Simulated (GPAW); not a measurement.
**Magnetic state of NiPSe3 from several starts**

Does NiPSe3 prefer parallel or opposed moments, or none?

Method: PBE with U = 6 eV on Ni d; plane waves with GPAW's PAW setups, scalar-relativistic, in GPAW 26.7.0.

Most raw output is cut from this account.

## 1. Starting point

The structure is monoclinic, space group C2/m (No. 12). Conventional cell: a = 6.160 Å, b = 10.677 Å, c = 6.932 Å, α = 90.00°, β = 107.18°, γ = 90.00°. Ni has 6 Se at 2.50 to 2.51 Å nearest. P has 1 P at 2.24 Å and 3 Se at 2.25 Å nearest. Nearest to Se lie 1 P at 2.25 Å and 2 Ni at 2.50 Å. Se has 1 P at 2.25 Å and 2 Ni at 2.50 to 2.51 Å nearest. Farther neighbours and most contacts between anions are not listed.

The cell comes from a database of computed structures and need not be the stable phase.

## 2. Order 1, typed as ferro ++

The parallel start comes first: it fits the smallest cell, keeps the most symmetry and shows whether parallel moments form. A Hubbard term is added for the open shell, at a value in common use.

order1.py

```python
import json
import numpy as np
from ase import Atoms
from ase.parallel import paropen, parprint
from gpaw import GPAW

atoms = Atoms(['Ni', 'Ni', 'P', 'P', 'Se', 'Se', 'Se', 'Se', 'Se', 'Se'],
    cell=[[3.080181, -5.338396, 0.0],
         [3.080181, 5.338396, 0.0],
         [-2.047523, 0.0, 6.623039]],
    scaled_positions=[[0.333351, 0.666649, 0.0],
         [0.666649, 0.333351, 0.0],
         [0.943587, 0.943587, 0.830796],
         [0.056413, 0.056413, 0.169204],
         [0.28155, 0.28155, 0.768851],
         [0.71845, 0.71845, 0.231149],
         [0.922756, 0.564454, 0.768952],
         [0.564454, 0.922756, 0.768952],
         [0.077244, 0.435546, 0.231048],
         [0.435546, 0.077244, 0.231048]],
    pbc=True,
    magmoms=[2.0, 2.0, 0.0, 0.0, 0.0, 0.0, 0.0, 0.0, 0.0, 0.0])
atoms.calc = GPAW(mode={'name': 'pw', 'ecut': 550},
    xc='PBE',
    kpts={'size': (6, 6, 4), 'gamma': True},
    occupations={'name': 'fermi-dirac', 'width': 0.1},
    convergence={'density': 1e-05, 'energy': 1e-05},
    maxiter=200,
    setups={'Ni': ':d,6.0'},
    txt='order1.txt')
e = atoms.get_potential_energy(force_consistent=True)
res = {'free_energy': e, 'energy_sigma0': atoms.get_potential_energy(), 'fermi_energy': atoms.calc.get_fermi_level()}
res['moments'] = atoms.get_magnetic_moments().tolist()
res['total'] = atoms.get_magnetic_moment()
parprint('site moments (muB):', np.round(res['moments'], 3))
parprint(f"total moment: {res['total']:.3f} muB")
parprint(f'free energy: {e:.6f} eV')
atoms.calc.write('order1.gpw')
with paropen('results.json', 'w') as f:
    json.dump(res, f)
```

Command:

```
OMP_NUM_THREADS=1 mpirun -n 4 gpaw python order1.py > order1.log
```

Elapsed: 4.9 min, on 4 MPI ranks of Arm Neoverse V2, shared host; peak memory 1.8 GiB.

Spin moment in the augmentation sphere by atom:

```
atom  spin moment in the augmentation sphere (μB)
 Ni1                                         1.55
 Ni2                                         1.55
  P3                                         0.02
  P4                                         0.02
 Se5                                         0.06
 Se6                                         0.06
 Se7                                         0.06
 Se8                                         0.06
 Se9                                         0.06
Se10                                         0.06
```

Read from the output:

* magnetization: 3.997 μB
* final state: ferromagnetic

After 18 cycles the largest moment stands at 1.55 μB.

## 3. Run 2 (antiferro +-)

Reversing part of the moments tests the sign of the couplings between them.

order2.py is the script of step 2 with these lines changed:

```diff
@@ -21,3 +21,3 @@
     pbc=True,
-    magmoms=[2.0, 2.0, 0.0, 0.0, 0.0, 0.0, 0.0, 0.0, 0.0, 0.0])
+    magmoms=[2.0, -2.0, 0.0, 0.0, 0.0, 0.0, 0.0, 0.0, 0.0, 0.0])
 atoms.calc = GPAW(mode={'name': 'pw', 'ecut': 550},
@@ -29,3 +29,3 @@
     setups={'Ni': ':d,6.0'},
-    txt='order1.txt')
+    txt='order2.txt')
 e = atoms.get_potential_energy(force_consistent=True)
@@ -37,3 +37,3 @@
 parprint(f'free energy: {e:.6f} eV')
-atoms.calc.write('order1.gpw')
+atoms.calc.write('order2.gpw')
 with paropen('results.json', 'w') as f:
```

Command:

```
OMP_NUM_THREADS=1 mpirun -n 4 gpaw python order2.py > order2.log
```

Wall time 4.8 min (4 MPI ranks); peak memory 1.7 GiB.

Spin moment in the augmentation sphere by atom:

```csv
atom,spin moment in the augmentation sphere (μB)
Ni1,1.53
Ni2,-1.53
P3,0.00
P4,0.00
Se5,0.00
Se6,0.00
Se7,0.00
Se8,0.00
Se9,0.00
Se10,0.00
```

Read from the output:

```yaml
magnetization: 0 μB
final_state: antiferromagnetic
```

It lies 24.6 meV a seeded atom under the first start, and its largest moment is 1.53 μB against 1.55 μB.

## 4. Start 3: no spin polarisation

A run without seeds gives the energy of the state without moments.

nospin.py is the script of step 3 with these lines changed:

```diff
@@ -20,4 +20,3 @@
          [0.435546, 0.077244, 0.231048]],
-    pbc=True,
-    magmoms=[2.0, -2.0, 0.0, 0.0, 0.0, 0.0, 0.0, 0.0, 0.0, 0.0])
+    pbc=True)
 atoms.calc = GPAW(mode={'name': 'pw', 'ecut': 550},
@@ -29,11 +28,7 @@
     setups={'Ni': ':d,6.0'},
-    txt='order2.txt')
+    txt='nospin.txt')
 e = atoms.get_potential_energy(force_consistent=True)
 res = {'free_energy': e, 'energy_sigma0': atoms.get_potential_energy(), 'fermi_energy': atoms.calc.get_fermi_level()}
-res['moments'] = atoms.get_magnetic_moments().tolist()
-res['total'] = atoms.get_magnetic_moment()
-parprint('site moments (muB):', np.round(res['moments'], 3))
-parprint(f"total moment: {res['total']:.3f} muB")
 parprint(f'free energy: {e:.6f} eV')
-atoms.calc.write('order2.gpw')
+atoms.calc.write('nospin.gpw')
 with paropen('results.json', 'w') as f:
```

Command:

```
OMP_NUM_THREADS=1 mpirun -n 4 gpaw python nospin.py > nospin.log
```

Elapsed: 3.6 min, on 4 MPI ranks; peak memory 1.3 GiB.

Numbers from this step:

- final state: non-magnetic (no spin polarisation)

It lies 1331 meV a seeded atom over the first start.

## 5. Energies of the orders

These are free energies at a smearing of 0.1 eV, so its entropy term is in the differences. They are divided by the number of seeded atoms, so that cells of unlike size compare.

Orders:

```
               start        final state  typed order kept  energy over the lowest (meV a seeded atom)  largest site moment (μB)  net moment (μB a primitive cell)  mesh matched  CPU time (s)
            ferro ++      ferromagnetic               yes                                       24.55                     1.554                             3.997           yes          1170
        antiferro +-  antiferromagnetic               yes                                           0                     1.534                                 0           yes          1144
no spin polarisation       non-magnetic                 -                                        1356                         0                                 0           yes         869.1
```

## 6. Summary of results

```json
{
 "lowest state found": "antiferromagnetic (typed antiferro +-)",
 "largest site moment": "1.53 μB",
 "next state": "ferromagnetic, 24.6 meV a seeded atom higher",
 "run without spin seeds, over the lowest": "1356 meV a seeded atom"
}
```

The lowest state found is antiferromagnetic, reached from the start antiferro +-, with moments up to 1.53 μB. The next state costs 25 meV a seeded atom. Under a U a spinless open shell is left with part-filled orbitals, which the U penalises, so its energy is no clean measure of what the moments gain. Only 3 starts are shown; other collinear patterns, canted and longer-period orders are not.

[Logs and program files are shortened in this print: banners, set-up blocks, solver, clock and traceback lines can be left out without a mark of their own.]

[Logs are printed without paths, hosts, clocks, repeated set-up lines and the standing remarks that a program may print on its own settings, such as how far it seeks lower states.]

[Hosts, paths, dates, database ids (printed as entryN), source tags and the programs' standing remarks are cut or masked in the printed files.]

[Where a cell is said to come from a database of computed structures, the database is the Materials Project.]
